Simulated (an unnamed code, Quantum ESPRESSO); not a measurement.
**Quantum ESPRESSO and the unnamed code on the carriers of NaYS2**

Aim: do two plane-wave programs agree on the gap, masses and deformation potentials of NaYS2?

Main program and level: Quantum ESPRESSO 7.5 and the unnamed code; DFT LDA, scalar-relativistic, plane waves, PseudoDojo norm-conserving pseudopotentials.

## 1. The starting structure

The structure is trigonal, space group R-3m (No. 166). The conventional cell has a = 3.960 Å, b = 3.960 Å, c = 19.867 Å, α = 90.00°, β = 90.00°, γ = 120.00°. Nearest to Na lie 6 S at 2.91 Å. Nearest to Y lie 6 S at 2.74 Å. Nearest to S lie 3 Y at 2.74 Å and 3 Na at 2.91 Å. Farther neighbours and most contacts between anions are not listed.

## 2. Ground state, Quantum ESPRESSO

The self-consistent density of the unstrained cell, on which its band runs build.

Input file scf.in:

```
 &control
    calculation='scf',
    prefix='x',
    outdir='./tmp',
    pseudo_dir='./pseudo',
    tprnfor=.true.,
    tstress=.true.,
 /
 &system
    ibrav=0,
    nat=4,
    ntyp=3,
    ecutwfc=88.0,
    occupations='fixed',
    nbnd=18,
 /
 &electrons
    conv_thr=1.0d-12,
    mixing_beta=0.7,
    electron_maxstep=100,
 /
ATOMIC_SPECIES
 Na     22.9898  Na.upf
 Y      88.9058  Y.upf
 S      32.0600  S.upf
CELL_PARAMETERS angstrom
     1.980199998    1.143269002    6.622333000
    -1.980199998    1.143269002    6.622333000
     0.000000000   -2.286538004    6.622333000
ATOMIC_POSITIONS crystal
 Na     0.000000000   0.000000000   0.000000000
 Y      0.500000000   0.500000000   0.500000000
 S      0.242600000   0.242600000   0.242600000
 S      0.757400000   0.757400000   0.757400000
K_POINTS automatic
 9 9 9 0 0 0
```

The run is started by

```console
> OMP_NUM_THREADS=1 mpirun -n 4 pw.x -nk 4 -in scf.in > scf.out
```

What it wrote:

```text
Program PWSCF v.7.5

     This program is part of the open-source Quantum ESPRESSO suite
     for quantum simulation of materials; please cite
         "P. Giannozzi et al., J. Phys.:Condens. Matter 21 395502 (2009);
         "P. Giannozzi et al., J. Phys.:Condens. Matter 29 465901 (2017);
         "P. Giannozzi et al., J. Chem. Phys. 152 154105 (2020);
     in publications or presentations arising from this work. More details at

     Message from routine setup:
     using ibrav=0 with symmetry is DISCOURAGED, use correct ibrav instead

     G-vector sticks info
     --------------------
     sticks:   dense  smooth     PW     G-vecs:    dense   smooth      PW
     Sum        2665    2665    797                67803    67803   11039

     Using Slab Decomposition

     bravais-lattice index     =            0
     lattice parameter (alat)  =      13.2394  a.u.
     unit-cell volume          =     607.0387 (a.u.)^3
     number of atoms/cell      =            4
     number of atomic types    =            3
     number of electrons       =        32.00
     number of Kohn-Sham states=           18
     kinetic-energy cutoff     =      88.0000  Ry
     charge density cutoff     =     352.0000  Ry
     scf convergence threshold =      1.0E-12
     mixing beta               =       0.7000
     number of iterations used =            8  plain     mixing
     Exchange-correlation= SLA  PW   NOGX NOGC
                           (   1   4   0   0   0   0   0)

     celldm(1)=  13.239356  celldm(2)=   0.000000  celldm(3)=   0.000000
     celldm(4)=   0.000000  celldm(5)=   0.000000  celldm(6)=   0.000000

     crystal axes: (cart. coord. in units of alat)
               a(1) = (   0.282645   0.163185   0.945242 )
               a(2) = (  -0.282645   0.163185   0.945242 )
               a(3) = (   0.000000  -0.326370   0.945242 )

     reciprocal axes: (cart. coord. in units 2 pi/alat)
               b(1) = (  1.769004  1.021335  0.352643 )
               b(2) = ( -1.769004  1.021335  0.352643 )
               b(3) = (  0.000000 -2.042670  0.352643 )

     PseudoPot. # 1 for Na read from file:
     ./pseudo/Na.upf
     Pseudo is Norm-conserving, Zval =  9.0
     Using radial grid of 1968 points,  4 beta functions with:
                l(1) =   0
                l(2) =   0
                l(3) =   1
                l(4) =   1

     PseudoPot. # 2 for Y  read from file:
     ./pseudo/Y.upf
     Pseudo is Norm-conserving + core correction, Zval = 11.0
     Using radial grid of 1724 points,  6 beta functions with:
                l(1) =   0
                l(2) =   0
                l(3) =   1
                l(4) =   1
                l(5) =   2
                l(6) =   2

     PseudoPot. # 3 for S  read from file:
     ./pseudo/S.upf
     Pseudo is Norm-conserving + core correction, Zval =  6.0
     Using radial grid of 1132 points,  6 beta functions with:
                l(1) =   0
                l(2) =   0
                l(3) =   1
                l(4) =   1
                l(5) =   2
                l(6) =   2

     atomic species   valence    mass     pseudopotential
     Na                9.00    22.98980     Na( 1.00)
     Y                11.00    88.90580     Y ( 1.00)
     S                 6.00    32.06000     S ( 1.00)

     12 Sym. Ops., with inversion, found

   Cartesian axes

     site n.     atom                  positions (alat units)
         1        Na     tau(   1) = (   0.0000000   0.0000000   0.0000000  )
         2        Y      tau(   2) = (   0.0000000   0.0000000   1.4178631  )
         3        S      tau(   3) = (   0.0000000  -0.0000000   0.6879472  )
         4        S      tau(   4) = (  -0.0000000  -0.0000000   2.1477790  )

     number of k points=    85
                       cart. coord. in units 2pi/alat
        k(    1) = (   0.0000000   0.0000000   0.0000000), wk =   0.0027435
        k(    2) = (   0.0000000  -0.2269634   0.0391826), wk =   0.0164609
        k(    3) = (   0.0000000  -0.4539268   0.0783652), wk =   0.0164609
        k(    4) = (   0.0000000  -0.6808901   0.1175478), wk =   0.0164609
        k(    5) = (   0.0000000  -0.9078535   0.1567304), wk =   0.0164609
        k(    6) = (  -0.1965561  -0.1134817   0.0783652), wk =   0.0164609
        k(    7) = (  -0.1965561  -0.3404451   0.1175478), wk =   0.0329218
        k(    8) = (  -0.1965561  -0.5674085   0.1567304), wk =   0.0329218
        k(    9) = (  -0.1965561  -0.7943718   0.1959130), wk =   0.0329218
        k(   10) = (  -0.1965561   1.0213352  -0.1175478), wk =   0.0329218
        k(   11) = (  -0.1965561   0.7943718  -0.0783652), wk =   0.0329218
        k(   12) = (  -0.1965561   0.5674085  -0.0391826), wk =   0.0329218
        k(   13) = (  -0.1965561   0.3404451  -0.0000000), wk =   0.0164609
        k(   14) = (  -0.3931121  -0.2269634   0.1567304), wk =   0.0164609
        k(   15) = (  -0.3931121  -0.4539268   0.1959130), wk =   0.0329218
        k(   16) = (  -0.3931121  -0.6808901   0.2350956), wk =   0.0329218
[...]
k(   78) = (   0.0000000   1.5887437   0.0783652), wk =   0.0164609
        k(   79) = (   0.0000000   1.3617803   0.1175478), wk =   0.0164609
        k(   80) = (  -0.1965561  -0.1134817   0.4310086), wk =   0.0164609
        k(   81) = (  -0.1965561   1.7022254   0.1175478), wk =   0.0329218
        k(   82) = (  -0.1965561   1.4752620   0.1567304), wk =   0.0329218
        k(   83) = (   1.3758924   0.7943718  -0.1959130), wk =   0.0164609
        k(   84) = (  -0.0000000   0.0000000   0.4701912), wk =   0.0054870
        k(   85) = (  -0.0000000   1.8157070   0.1567304), wk =   0.0164609

     Dense  grid:    67803 G-vectors     FFT dimensions: (  80,  80,  80)

     Initial potential from superposition of free atoms

     starting charge      31.9906, renormalised to      32.0000
     Starting wfcs are   23 randomized atomic wfcs

     per-process dynamical memory:   131.4 Mb

     Self-consistent Calculation

     iteration #  1     ecut=    88.00 Ry     beta= 0.70
     Davidson diagonalization with overlap
     ethr =  1.00E-02,  avg # of iterations =  2.4

     Threshold (ethr) on eigenvalues was too large:
     Diagonalizing with lowered threshold

     Davidson diagonalization with overlap
     ethr =  7.02E-04,  avg # of iterations =  2.1

     total energy              =    -217.65937871 Ry
     estimated scf accuracy    <       0.21323413 Ry

     iteration #  2     ecut=    88.00 Ry     beta= 0.70
     Davidson diagonalization with overlap
     ethr =  6.66E-04,  avg # of iterations =  3.8

     total energy              =    -217.71301082 Ry
[...]
8.4760   9.6249

          k =-0.3931-0.4539 0.1959 (  8467 PWs)   bands (ev):

[...]
8.6295   9.2433

          k =-0.3931-0.6809 0.2351 (  8463 PWs)   bands (ev):

[...]
9.0039   9.1252

          k =-0.3931 1.1348-0.0784 (  8467 PWs)   bands (ev):

[...]
k =-0.3931 0.9079-0.0392 (  8468 PWs)   bands (ev):

[...]
k =-0.3931 0.6809 0.0000 (  8467 PWs)   bands (ev):

[...]
k =-0.5897-0.3404 0.2351 (  8459 PWs)   bands (ev):

[...]
k =-0.5897-0.5674 0.2743 (  8468 PWs)   bands (ev):

[...]
k =-0.5897 1.2483-0.0392 (  8476 PWs)   bands (ev):

[...]
k =-0.5897 1.0213-0.0000 (  8467 PWs)   bands (ev):

[...]
k =-0.7862-0.4539 0.3135 (  8469 PWs)   bands (ev):

[...]
k =-0.7862 1.3618 0.0000 (  8470 PWs)   bands (ev):

[...]
k =-0.0000 0.0000 0.1175 (  8455 PWs)   bands (ev):

[...]
k =-0.0000-0.2270 0.1567 (  8462 PWs)   bands (ev):

[...]
k =-0.0000-0.4539 0.1959 (  8467 PWs)   bands (ev):

[...]
k =-0.0000-0.6809 0.2351 (  8453 PWs)   bands (ev):

[...]
k =-0.0000 1.1348-0.0784 (  8469 PWs)   bands (ev):

[...]
k =-0.0000 0.9079-0.0392 (  8477 PWs)   bands (ev):

[...]
k =-0.0000 0.6809 0.0000 (  8457 PWs)   bands (ev):

[...]
k =-0.0000 0.4539 0.0392 (  8452 PWs)   bands (ev):

[...]
k =-0.1966-0.1135 0.1959 (  8469 PWs)   bands (ev):

[...]
k =-0.1966-0.3404 0.2351 (  8445 PWs)   bands (ev):

[...]
k =-0.1966-0.5674 0.2743 (  8453 PWs)   bands (ev):

[...]
k =-0.1966 1.2483-0.0392 (  8458 PWs)   bands (ev):

[...]
k =-0.1966 1.0213-0.0000 (  8462 PWs)   bands (ev):

[...]
k =-0.1966 0.7944 0.0392 (  8459 PWs)   bands (ev):

[...]
k =-0.1966 0.5674 0.0784 (  8462 PWs)   bands (ev):

[...]
k =-0.3931-0.2270 0.2743 (  8438 PWs)   bands (ev):

[...]
k =-0.3931-0.4539 0.3135 (  8453 PWs)   bands (ev):

[...]
k =-0.3931 1.3618 0.0000 (  8471 PWs)   bands (ev):

[...]
k =-0.3931 1.1348 0.0392 (  8467 PWs)   bands (ev):

[...]
k =-0.3931 0.9079 0.0784 (  8471 PWs)   bands (ev):

[...]
k =-0.3931 0.6809 0.1175 (  8469 PWs)   bands (ev):

[...]
k =-0.5897-0.3404 0.3526 (  8461 PWs)   bands (ev):

[...]
k =-0.5897 1.4753 0.0392 (  8476 PWs)   bands (ev):

[...]
k =-0.5897 1.2483 0.0784 (  8473 PWs)   bands (ev):

[...]
k =-0.5897 1.0213 0.1175 (  8472 PWs)   bands (ev):

[...]
k =-0.5897 0.7944 0.1567 (  8468 PWs)   bands (ev):

[...]
k = 0.9828 0.5674-0.2743 (  8477 PWs)   bands (ev):

[...]
k = 0.9828 0.3404-0.2351 (  8466 PWs)   bands (ev):

[...]
k = 0.9828 0.1135-0.1959 (  8471 PWs)   bands (ev):

[...]
k = 0.7862 0.4539-0.1959 (  8463 PWs)   bands (ev):

[...]
k = 0.7862 0.2270-0.1567 (  8462 PWs)   bands (ev):

[...]
k = 0.5897 0.3404-0.1175 (  8458 PWs)   bands (ev):

[...]
k =-0.0000 0.0000 0.2351 (  8473 PWs)   bands (ev):

[...]
k =-0.0000-0.2270 0.2743 (  8468 PWs)   bands (ev):

[...]
k =-0.0000-0.4539 0.3135 (  8448 PWs)   bands (ev):

[...]
k =-0.1966-0.1135 0.3135 (  8471 PWs)   bands (ev):

[...]
k =-0.1966-0.3404 0.3526 (  8450 PWs)   bands (ev):

[...]
k =-0.1966 1.0213 0.1175 (  8463 PWs)   bands (ev):

[...]
k =-0.3931-0.2270 0.3918 (  8445 PWs)   bands (ev):

[...]
k =-0.3931 1.5887 0.0784 (  8448 PWs)   bands (ev):

[...]
k =-0.3931 1.3618 0.1175 (  8453 PWs)   bands (ev):

[...]
k =-0.3931 1.1348 0.1567 (  8473 PWs)   bands (ev):

[...]
k = 1.1793 0.6809-0.2351 (  8466 PWs)   bands (ev):

[...]
k = 1.1793 0.4539-0.1959 (  8481 PWs)   bands (ev):

[...]
k = 0.9828 0.5674-0.1567 (  8475 PWs)   bands (ev):

[...]
k = 0.0000-0.0000 0.3526 (  8492 PWs)   bands (ev):

[...]
k = 0.0000-0.2270 0.3918 (  8465 PWs)   bands (ev):

[...]
k = 0.0000 1.5887 0.0784 (  8445 PWs)   bands (ev):

[...]
8.2482   9.6846

          k = 0.0000 1.3618 0.1175 (  8463 PWs)   bands (ev):

[...]
7.8625   9.9932

          k =-0.1966-0.1135 0.4310 (  8450 PWs)   bands (ev):

[...]
8.7173   9.1183

          k =-0.1966 1.7022 0.1175 (  8452 PWs)   bands (ev):

[...]
8.7398   8.9333

          k =-0.1966 1.4753 0.1567 (  8457 PWs)   bands (ev):

   -44.3103 -35.7498 -16.8282 -16.8228 -16.8197 -15.8792 -15.8504 -15.7685
    -5.4000  -5.2440   2.7659   3.0883   3.9298   4.1550   4.5475   5.0022
     8.3307   9.2187

          k = 1.3759 0.7944-0.1959 (  8449 PWs)   bands (ev):

   -44.3104 -35.7530 -16.8246 -16.8236 -16.8181 -15.8665 -15.8304 -15.7482
    -5.5549  -5.2614   2.9013   3.1926   4.0455   4.1684   4.9034   4.9469
     8.2636   9.6593

          k =-0.0000 0.0000 0.4702 (  8486 PWs)   bands (ev):

   -44.3107 -35.7590 -16.8255 -16.8162 -16.8162 -15.8919 -15.7271 -15.7271
    -5.8649  -5.2517   2.9387   3.9254   3.9254   3.9738   5.3906   5.3906
     8.8924   8.8927

          k =-0.0000 1.8157 0.1567 (  8457 PWs)   bands (ev):

   -44.3106 -35.7573 -16.8249 -16.8186 -16.8168 -15.8845 -15.7570 -15.7331
    -5.7731  -5.2606   3.0657   3.3288   3.9669   4.5415   4.9174   5.2363
     8.6986   9.1367

     highest occupied, lowest unoccupied level (ev):     5.4975    7.6319

!    total energy              =    -217.73905770 Ry
     estimated scf accuracy    <          5.1E-13 Ry

     The total energy is the sum of the following terms:
     one-electron contribution =     -89.61358478 Ry
     hartree contribution      =      54.61901335 Ry
     xc contribution           =     -42.00968181 Ry
     ewald contribution        =    -140.73480446 Ry

     convergence has been achieved in  13 iterations

     Forces acting on atoms (cartesian axes, Ry/au):

     atom    1 type  1   force =     0.00000000    0.00000000    0.00000000
     atom    2 type  2   force =    -0.00000000    0.00000000    0.00000000
     atom    3 type  3   force =     0.00000000   -0.00000000   -0.00688399
     atom    4 type  3   force =     0.00000000    0.00000000    0.00688399

     Total force =     0.009735     Total SCF correction =     0.000000

     Computing stress (Cartesian axis) and pressure

          total   stress  (Ry/bohr**3)                   (kbar)     P=      -31.36
  -0.00021729   0.00000000   0.00000000          -31.97        0.00        0.00
  -0.00000000  -0.00021729   0.00000000           -0.00      -31.97        0.00
  -0.00000000  -0.00000000  -0.00020503           -0.00       -0.00      -30.16

     Writing all to output data dir ./tmp/x.save/ :
     XML data file, charge density, pseudopotentials, collected wavefunctions

   JOB DONE.
```

The job ended after 2.7 min (4 MPI ranks of Arm Neoverse V2, shared host; peak memory 0.18 GiB).

This step gave:

| Item | Value |
| --- | --- |
| free energy | -2962.4908 eV |
| energy per atom | -740.6227 eV |
| volume per atom | 22.49 Å³ |
| pressure | -3.137 GPa |
| gap on the ground-state mesh | 2.134 eV |

Force by atom:

```csv
atom,x (eV/Å),y (eV/Å),z (eV/Å),size
Na1,0.000,0.000,0.000,0.000
Y2,0.000,0.000,0.000,0.000
S3,0.000,0.000,-0.177,0.177
S4,0.000,0.000,0.177,0.177
```

At this level the gap is 2.13 eV on the k-mesh of the self-consistent run, which can miss the band edges.

[end of part 1 of 3]

[Launcher and loader lines and one remark on files are left out of these logs.]

[Logs are printed without paths, hosts, clocks, repeated set-up lines and the standing remarks that a program may print on its own settings, such as how far it seeks lower states.]

[Hosts, paths, dates, database ids (printed as entryN), source tags and the programs' standing remarks are cut or masked in the printed files.]
